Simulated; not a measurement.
# Levels of theory for the phonons of SnSb (Stistaite, R-3m), part 2 of 2

Aim: how much do the phonons of SnSb (Stistaite, R-3m) hang on the functional and the potentials, and what does each cost?

DFT PBEsol, scalar-relativistic, plane waves, PAW; PAW set soft_1 (the session's first sound run).

So far. Step 3 (Tight relaxation): The forces vanish by symmetry and the pressure is 0.004 GPa, within the tolerances set. The cell now holds 28.18 Å³/atom. Within 0.01 Å the structure now has space group Fm-3m, not the R-3m of the start.

The database entry behind the starting cell is an old determination (1935), so it need not match the best structure at ambient conditions.

In doubt: masses and optical values from hybrid runs of this build are listed as unsure (step 8), which would bear on masses and optical spectra.

### Step 4. Phonons at this level, k-mesh 12×12×12, task phonons by linear response

Phonons at the base level, against which the other rungs are read.

The input, input.yaml:

```yaml
crystal:
  lattice:
    - [2.1514272177, 1.2421270833, 3.5147233254]
    - [-2.1514272177, 1.2421270833, 3.5147233254]
    - [0.0, -2.4842541665, 3.5147233254]
  atoms:
    - { symbol: Sn, position: [0.0, 0.0, 0.0] }
    - { symbol: Sb, position: [0.5, 0.5, 0.5] }
kpoints:
  mp_grid: { grid: [12, 12, 12] }
hamiltonian:
  xc: pbesol
  pseudopotentials: { kind: paw, paw: { folder: soft_1 }, xc_functional: pbe }
scf:
  occupations: { method: methfessel_paxton, width: 0.2 }
output:
  eigenvalues: true
phonons:
  method: dfpt
```

On the command line:

```sh
dft run input.yaml --threads 4 --pin off --max-ram 16384MiB --backend cpu --events-out ev --progress --plain --runs-dir out
```

Numbers of over 12 decimals in the logs are rounded to 6 here.

Log:

```text
[...]
Crystal: 2 atoms, lattice volume = 56.355 Å³
Basis set: ecut = 420 eV, 1067 PW (Γ), exchange–correlation on 60×60×60 points (8 copies of the dense FFT grid, shifted against one another)
Bands: 19, of which v1, the nominal top of the filled ones, is band 15 counted from 1 (14 counted from 0)
Symmetry: 12 space group operations
k-points: 476 of 1728 (irreducible under 2 space group operations, time reversal used)
[...]
SCF iter   1: F=—  HF=-12358.066678 eV  |F-HF|=—  |Δ(HF+E_count)|=         —  Δρ=1.36e-2  dr2=8.50e-2  ethr=3.10e-3  ⟨swp⟩=5.8  Hψ=46484  notcnv=0
[...]
SCF iter  10: F=-12358.057595 eV  HF=-12358.057595 eV  |F-HF|=3.64e-12  |Δ(HF+E_count)|=  4.55e-11  S|Δr|=    0.00e0  Δρ=4.98e-8  dr2=1.12e-12  ethr=1.00e-12  ⟨swp⟩=6.8  Hψ=42407  notcnv=0
SCF 1 converged in 10 iterations: F = -12358.057595 eV  dr2 = 1.12e-12
[...]
DFPT response loops at Γ: preconditioner auto → Kerker (q_TF=auto, 2.442 Å⁻¹) (partly filled bands, converged f_vac=0.000); β = 1.00, the filter's whole step (`scf.mixing.beta` (0.50) is not read by the response loops under this deck's `scf.mixing.preconditioner`; to damp them name `kerker` or `kerker_dos`, under which they read `scf.mixing.beta`, and type it under 1.00, their step now; both keys bind the ground state too); Broyden in place of MSR1
SCF converged after 10 iterations
[...]
Free energy (F): -12358.057595 eV
[...]
Internal energy: -12358.056863 eV  (E = F + TS)
E sigma→0 (E₀):  -12358.057412 eV
Entropy (-TS):   -0.000731 eV (-0.366 meV/atom)
Fermi energy:    10.414503 eV
[...]
--- Band table (eV; the first three rows and the last of 476) ---
  k-point 0: bands = [... 11 lower, 8.1006, 9.5886, 9.5937, 9.5937, 15.0155, 15.0155, 15.0171, 15.8053]
  k-point 1: bands = [... 11 lower, 7.4019, 9.5991, 9.6034, 10.1139, 14.5961, 14.5970, 14.6952, 15.6560]
  k-point 2: bands = [... 11 lower, 6.2077, 9.6378, 9.6419, 10.7644, 13.7619, 13.7622, 14.0388, 15.7061]
  k-point 475: bands = [... 11 lower, 2.2049, 10.2202, 10.2202, 11.2861, 11.2861, 11.6428, 12.0427, 19.8351]
--- Phonons (Γ-DFPT): 4 representative perturbations + reference, on 476 of 1728 k-points (Σ response iterations 12) ---
  k mesh reduced under 2 symmetry operations, with k and −k counted as one. Each operation leaves every solved perturbation unchanged. A smaller set is not used because it would not reduce the number of displacements times k-points to solve
  ASR residual: 5.701e-5 → 0.000e0 eV/Å²; symmetrization residual: 2.869e-5 eV/Å²
  ASR residual per site (eV/Å²): 5.70e-5 3.47e-5
  Γ frequencies (cm⁻¹): 0.00 0.00 0.00 79.57 79.69 79.69
  non-analytic LO–TO correction: not included (Born effective charges unavailable; polar crystals: no LO–TO splitting at Γ)
```

The job ended after 49 s (4 threads of Arm Neoverse V2, shared host; peak memory 1.6 GiB).

The column dr2 measures how far the density is from self-consistency, as an energy; F and HF (Harris–Foulkes) agree once it is small.

This step gave:

```yaml
sum_rule_residual_before_enforcement: 5.70e-5 eV/Å²
point_group: -3m
highest_optical_mode_at_the_zone_centre_no_lo_to_term: 79.69 cm⁻¹
lowest_optical_zone_centre_mode: 79.57 cm⁻¹
```

Patterns of degenerate modes are one choice out of their space. Modes at Γ, with each element's share of the kinetic energy:

```tsv
mode	frequency (cm⁻¹)	symmetry	Sn %	Sb %
1	0.0	acoustic	49	51
2	0.0	acoustic	49	51
3	0.0	acoustic	49	51
4	79.6	A2u	51	49
5	79.7	Eu	51	49
6	79.7	Eu	51	49
```

Displacements in mode 4 (79.6 cm⁻¹), the largest set to 1:
```
Sn1  0.00  0.00  1.00
Sb2  0.00  0.00 -0.97
```

Displacements in mode 5 (79.7 cm⁻¹), the largest set to 1:
```
Sn1  0.00  1.00  0.00
Sb2  0.00 -0.97  0.00
```

Acoustic zeros apart, the lowest mode solved is real, 79.6 cm⁻¹.

### Step 5. Relaxation at the next level, k-mesh 12×12×12, level LDA, PAW; PAW set soft 1

LDA is the simplest rung. It overbinds, so a smaller cell is to be expected. The cell is relaxed at this level first, starting from the base cell; the level goes from PBEsol, PAW; PAW set soft_1 to LDA, PAW; PAW set soft_1.

This step: DFT LDA, scalar-relativistic, plane waves, PAW; PAW set soft_1.

input.yaml, the sections that differ from step 4:

```yaml
hamiltonian:
  xc: lda
  pseudopotentials: { kind: paw, paw: { folder: soft_1 }, xc_functional: pbe }
output:
  forces: true
  stress: true
  eigenvalues: true
relax:
  adjacent_minimum: "off"
  f_tol: 0.001
  max_steps: 60
  cell: { stress_tol: 0.01 }
# crystal, kpoints, scf: as in step 4
# phonons: removed
```

Log:

```text
[...]
Crystal: 2 atoms, lattice volume = 56.355 Å³
Basis set: ecut = 420 eV, 1067 PW (Γ)
Bands: 19, of which v1, the nominal top of the filled ones, is band 15 counted from 1 (14 counted from 0)
Symmetry: 12 space group operations
[...]
k-points: 189 of 1728
[...]
k-point 188: bands = [... 11 lower, 2.2376, 10.4031, 10.4031, 11.4599, 11.4599, 11.8525, 12.2607, 20.1748]
--- Relaxed structure (4 steps of the walk, 4 accepted, 1 SCFs on fresh bases) ---
[...]
cell:  # Å, volume = 55.0540 Å³
    - [2.134973, 1.232627, 3.486690]
    - [-2.134973, 1.232627, 3.486690]
    - [0, -2.465254, 3.486690]
  atoms:
    - { symbol: Sn, position: [0, 0, 0] }
    - { symbol: Sb, position: [0.500000, 0.500000, 0.500000] }
[key lines of the parts left out:]
SCF converged after 6 iterations
Free energy (F): -12215.527430 eV
Fermi energy:    10.594581 eV
P = ⅓ Tr σ = -0.0026 GPa (-0.026 kbar)
```

Run time: 12 s. Hardware: 4 threads; peak memory 0.48 GiB.

Relaxation path:

```tsv
step	energy less that of the first step (eV)	largest force component (eV/Å)	pressure (GPa)	volume (Å³)
1	0.0000	0.0000	-1.40	56.36
2	-0.0031	0.0000	1.08	54.16
3	-0.0059	0.0000	-0.05	55.09
4	-0.0060	0.0000	0.00	55.05
5*	-0.0058	0.0000	0.00	55.05
```

Relaxation steps marked * repeat the geometry before them on a plane-wave basis chosen anew for their cell, so energy and pressure can jump there.

The run keeps the 12 symmetry operations that it works with, so distortions that break them were not tested.

```tsv
cell as run	before	after	change
a (Å)	4.304	4.270	-0.8 %
b (Å)	4.304	4.270	-0.8 %
c (Å)	4.304	4.270	-0.8 %
α (°)	59.98	60.00	+0.0 %
β (°)	59.98	60.00	+0.0 %
γ (°)	59.98	60.00	+0.0 %
volume (Å³/atom)	28.18	27.53	-2.3 %
```

The relaxed structure:

```
Sn Sb
1.0
     2.13497    1.23263    3.48669
    -2.13497    1.23263    3.48669
     0.00000   -2.46525    3.48669
Sn Sb
1 1
Direct
  0.00000 0.00000 0.00000
  0.50000 0.50000 0.50000
```

This step gave:

```
pressure        : -0.002561 GPa
volume per atom : 27.53 Å³
```

The volume is 27.53 Å³/atom, -2.3 % against the base level.

The cell shrank by 2.3 % in volume.

### Step 6. Phonons at this level, k-mesh 12×12×12, task phonons by linear response (run 2)

Phonons at this level's own cell.

input.yaml, the sections that differ from step 5:

```yaml
crystal:
  lattice:
    - [2.1349730181, 1.2326272467, 3.4866896345]
    - [-2.1349730181, 1.2326272467, 3.4866896345]
    - [0.0, -2.4652544934, 3.4866896345]
  atoms:
    - { symbol: Sn, position: [0.0, 0.0, 0.0] }
    - { symbol: Sb, position: [0.5, 0.5, 0.5] }
output:
  eigenvalues: true
phonons:
  method: dfpt
# kpoints, hamiltonian, scf: as in step 5
# relax: removed
```

Log:

```text
[...]
Crystal: 2 atoms, lattice volume = 55.054 Å³
Basis set: ecut = 420 eV, 1067 PW (Γ), exchange–correlation on 60×60×60 points (8 copies of the dense FFT grid, shifted against one another)
Bands: 19, of which v1, the nominal top of the filled ones, is band 15 counted from 1 (14 counted from 0)
Symmetry: 12 space group operations
k-points: 476 of 1728 (irreducible under 2 space group operations, time reversal used)
[...]
k-point 1: bands = [... 11 lower, 7.5592, 9.7521, 9.7530, 10.2915, 14.8161, 14.8163, 14.9162, 15.9285]
  k-point 2: bands = [... 11 lower, 6.3331, 9.7943, 9.7951, 10.9661, 13.9795, 13.9795, 14.2616, 15.9714]
  k-point 475: bands = [... 11 lower, 2.2376, 10.4031, 10.4031, 11.4599, 11.4599, 11.8525, 12.2607, 20.1748]
[...]
ASR residual: 5.079e-5 → 0.000e0 eV/Å²; symmetrization residual: 4.323e-5 eV/Å²
  ASR residual per site (eV/Å²): 5.08e-5 2.16e-5
  Γ frequencies (cm⁻¹): 0.00 0.00 0.00 81.09 81.12 81.12
[...]
[key lines of the parts left out:]
SCF converged after 9 iterations
Free energy (F): -12215.527430 eV
Fermi energy:    10.594581 eV
```

Wall time 48 s (4 threads); peak memory 1.5 GiB.

The highest optical mode at the zone centre (no LO-TO term) is 81.1 cm⁻¹, +1.4 cm⁻¹ against the base run, at a volume -2.3 % from the base.

### Step 7. Relaxation at the next level, k-mesh 6×6×6, level HSE06, PAW; PAW set soft 1

A screened hybrid mixes in a quarter of short-range exact exchange, which tends to open gaps and stiffen bonds; exact exchange is dear, so it runs on a coarser k mesh. The cell is relaxed at this level first, starting from the base cell; the level goes from PBEsol, PAW; PAW set soft_1 to HSE06, PAW; PAW set soft_1, with a 6×6×6 k mesh.

This step: DFT HSE06, scalar-relativistic, plane waves, PAW; PAW set soft_1.

The input, input.yaml:

```yaml
crystal:
  lattice:
    - [2.1514272177, 1.2421270833, 3.5147233254]
    - [-2.1514272177, 1.2421270833, 3.5147233254]
    - [0.0, -2.4842541665, 3.5147233254]
  atoms:
    - { symbol: Sn, position: [0.0, 0.0, 0.0] }
    - { symbol: Sb, position: [0.5, 0.5, 0.5] }
kpoints:
  mp_grid: { grid: [6, 6, 6] }
hamiltonian:
  xc: hse06
  pseudopotentials: { kind: paw, paw: { folder: soft_1 } }
scf:
  occupations: { method: methfessel_paxton, width: 0.2 }
output:
  forces: true
  stress: true
  eigenvalues: true
relax:
  adjacent_minimum: "off"
  f_tol: 0.001
  max_steps: 60
  cell: { stress_tol: 0.01 }
```

Log:

```text
[...]
Crystal: 2 atoms, lattice volume = 56.355 Å³
Basis set: ecut = 420 eV, 1067 PW (Γ), exchange–correlation on 60×60×60 points (8 copies of the dense FFT grid, shifted against one another)
Bands: 19, of which v1, the nominal top of the filled ones, is band 15 counted from 1 (14 counted from 0)
Symmetry: 12 space group operations
[...]
k-points: 32 of 216
[...]
k-point 31: bands = [... 11 lower, 1.1715, 9.9784, 9.9784, 11.3154, 11.3154, 11.8687, 12.2616, 20.4799]
--- Relaxed structure (4 steps of the walk, 4 accepted, 1 SCFs on fresh bases) ---
[...]
cell:  # Å, volume = 56.9495 Å³
    - [2.159258, 1.246648, 3.526066]
    - [-2.159258, 1.246648, 3.526066]
    - [0, -2.493296, 3.526066]
  atoms:
    - { symbol: Sn, position: [0, 0, 0] }
    - { symbol: Sb, position: [0.500000, 0.500000, 0.500000] }
[key lines of the parts left out:]
Free energy (F): -12517.173698 eV
Fermi energy:    10.096958 eV
P = ⅓ Tr σ = -0.0003 GPa (-0.003 kbar)
```

The job ended after 80 s (4 threads; peak memory 1.9 GiB; 4.9 min of CPU time).

Step by step:

```tsv
step	energy less that of the first step (eV)	largest force component (eV/Å)	pressure (GPa)	volume (Å³)
1	0.0000	0.0000	0.65	56.36
2	-0.0005	0.0000	-0.45	57.39
3	-0.0011	0.0000	-0.01	56.96
4	-0.0011	0.0000	0.00	56.95
5*	-0.0012	0.0000	0.00	56.95
```

Relaxation steps marked * repeat the geometry before them on a plane-wave basis chosen anew for their cell, so energy and pressure can jump there.

Forces are held to the 12 operations that the run works with; a distortion that breaks them can't arise in this run.

```tsv
cell as run	before	after	change
a (Å)	4.304	4.319	+0.3 %
b (Å)	4.304	4.319	+0.3 %
c (Å)	4.304	4.319	+0.3 %
α (°)	59.98	60.00	+0.0 %
β (°)	59.98	60.00	+0.0 %
γ (°)	59.98	60.00	+0.0 %
volume (Å³/atom)	28.18	28.47	+1.1 %
```

Final coordinates:

```xyz
2
Lattice="2.1593 1.2466 3.5261 -2.1593 1.2466 3.5261 0.0000 -2.4933 3.5261" Properties=species:S:1:pos:R:3 pbc="T T T"
Sn    0.0000    0.0000    0.0000
Sb    0.0000    0.0000    5.2891
```

This step gave:

| Property | Result |
| --- | --- |
| pressure | -2.85e-4 GPa |
| volume per atom | 28.47 Å³ |

The volume is 28.47 Å³/atom, +1.1 % against the base level.

### Step 8. Phonons at this level, k-mesh 6×6×6, task phonons by finite displacements

Phonons at this level's own cell. They come from finite displacements.

input.yaml, the sections that differ from step 7:

```yaml
crystal:
  lattice:
    - [2.1592577881, 1.2466480652, 3.5260664534]
    - [-2.1592577881, 1.2466480652, 3.5260664534]
    - [0.0, -2.4932961304, 3.5260664534]
  atoms:
    - { symbol: Sn, position: [0.0, 0.0, 0.0] }
    - { symbol: Sb, position: [0.5, 0.5, 0.5] }
output:
  eigenvalues: true
phonons:
  method: fd
  supercell: [1, 1, 1]
# kpoints, hamiltonian, scf: as in step 7
# relax: removed
```

Log:

```text
[...]
density of states and harmonic sums: on the 18×18×18 q-mesh, interpolated from the force constants of a 1×1×1 supercell (no non-analytic term)
  largest difference from the sums on the solved wave vectors: F 7.51e-1 eV, S 1.01e-3 and C_V 2.58e-4 eV/K
  zero-point energy: 0.021922 eV/cell   skipped modes (ω ≤ 0): 3   left out of the sums: 8.57e-5 of the cell's modes: C_V's classical limit lies that fraction below 3 k_B per atom; for a crystal, a wire or a layer, F and S can be off by more, and a phonons.interpolated_qmesh denser along its periods is the remedy for the sampling
[key lines of the parts left out:]
Free energy (F): -12517.173699 eV
Fermi energy:    10.096951 eV
```

The job ended after 37 s (4 threads; peak memory 2 GiB; 2.2 min of CPU time).

Patterns of degenerate modes are one choice out of their space. Modes at Γ, with each element's share of the kinetic energy:

```tsv
mode	frequency (cm⁻¹)	symmetry	Sn %	Sb %
1	0.0	acoustic	49	51
2	0.0	acoustic	49	51
3	0.0	acoustic	49	51
4	85.5	T1u	51	49
5	85.5	T1u	51	49
6	85.5	T1u	51	49
```

The highest optical mode at the zone centre (no LO-TO term) is 85.5 cm⁻¹, +5.8 cm⁻¹ against the base run, at a volume +1.1 % from the base.

### Step 9. The series together

Times are for 4 threads of Arm Neoverse V2, shared host. The runs compared:

```tsv
no.	level	highest optical mode at the zone centre (no LO-TO term) (cm⁻¹)	volume per atom (Å³)	lowest optical zone-centre mode (cm⁻¹)	time	memory (GiB)
1	PBEsol, PAW; PAW set soft_1	79.69	28.18	79.57	49 s	1.6
2	LDA, PAW; PAW set soft_1	81.12	27.53	81.09	48 s	1.5
3	HSE06, PAW; PAW set soft_1	85.51	28.47	85.51	37 s	2.0
```

### Step 10. The ladder

All rungs together, with their cost.

Cost is the CPU time of the rung's last relaxation and its phonon run, which differ in method or in what they compute, so the costs are not like for like. Ladder, by row:

```tsv
level	volume (Å³/atom)	gap on mesh (eV)	highest optical mode at Γ (cm⁻¹)	lowest solved mode, acoustic zeros apart (cm⁻¹)	highest frequency (cm⁻¹)	zero-point energy (eV/cell)	mean ε∞	core-minutes
PBEsol, PAW; PAW set soft_1	28.18	0	79.7	79.6	–	–	–	3.6
LDA, PAW; PAW set soft_1	27.53	0	81.1	81.1	–	–	–	3.8
HSE06, PAW; PAW set soft_1	28.48	0	85.5	85.5	–	–	–	7.1
```

### Step 11. What came out

| Item | Value |
| --- | --- |
| highest optical mode at the zone centre (no LO-TO term), PBEsol, PAW; PAW set soft_1 | 79.7 cm⁻¹ |
| highest optical mode at the zone centre (no LO-TO term), LDA, PAW; PAW set soft_1 | 81.1 cm⁻¹ |
| highest optical mode at the zone centre (no LO-TO term), HSE06, PAW; PAW set soft_1 | 85.5 cm⁻¹ |

What this shows: Across the rungs the highest optical mode at the zone centre (no LO-TO term) spans 80 cm⁻¹ (PBEsol, PAW; PAW set soft_1) to 86 cm⁻¹ (HSE06, PAW; PAW set soft_1), a spread of 7.3 % of the base value, while the cell spans 27.53 (LDA, PAW; PAW set soft_1) to 28.47 Å³/atom (HSE06, PAW; PAW set soft_1). The phonon runs cost from 2.2 min (HSE06, PAW; PAW set soft_1) to 3.1 min (PBEsol, PAW; PAW set soft_1) of CPU time. The rungs differ in method, mesh or in what they compute (field response, Raman tensors), so these times are not like for like. The lowest optical mode at Γ spans 80 cm⁻¹ (PBEsol, PAW; PAW set soft_1) to 86 cm⁻¹ (HSE06, PAW; PAW set soft_1). Each level has its own relaxed cell, and hybrids run on coarser k meshes. The relaxed cell left the space group of the starting entry, even within 0.1 Å, so it may not be the phase that the entry, or a measurement on it, describes. With no gap, or one that is small against the smearing, the frequencies hang on the k mesh and the smearing, most of all near Kohn anomalies. The phonon runs are without spin polarisation, although the cell has an odd electron count. Spin-orbit coupling is left out, which can matter for the heavy elements here. The PAW files were made for PBE and serve the other functionals too. These are harmonic frequencies at zero temperature: anharmonic shifts, linewidths and thermal expansion are left out.

[Logs are printed without paths, hosts, clocks, repeated set-up lines and the standing remarks that a program may print on its own settings, such as how far it seeks lower states.]

[Hosts, paths, dates, database ids (printed as entryN), source tags and the programs' standing remarks are cut or masked in the printed files.]
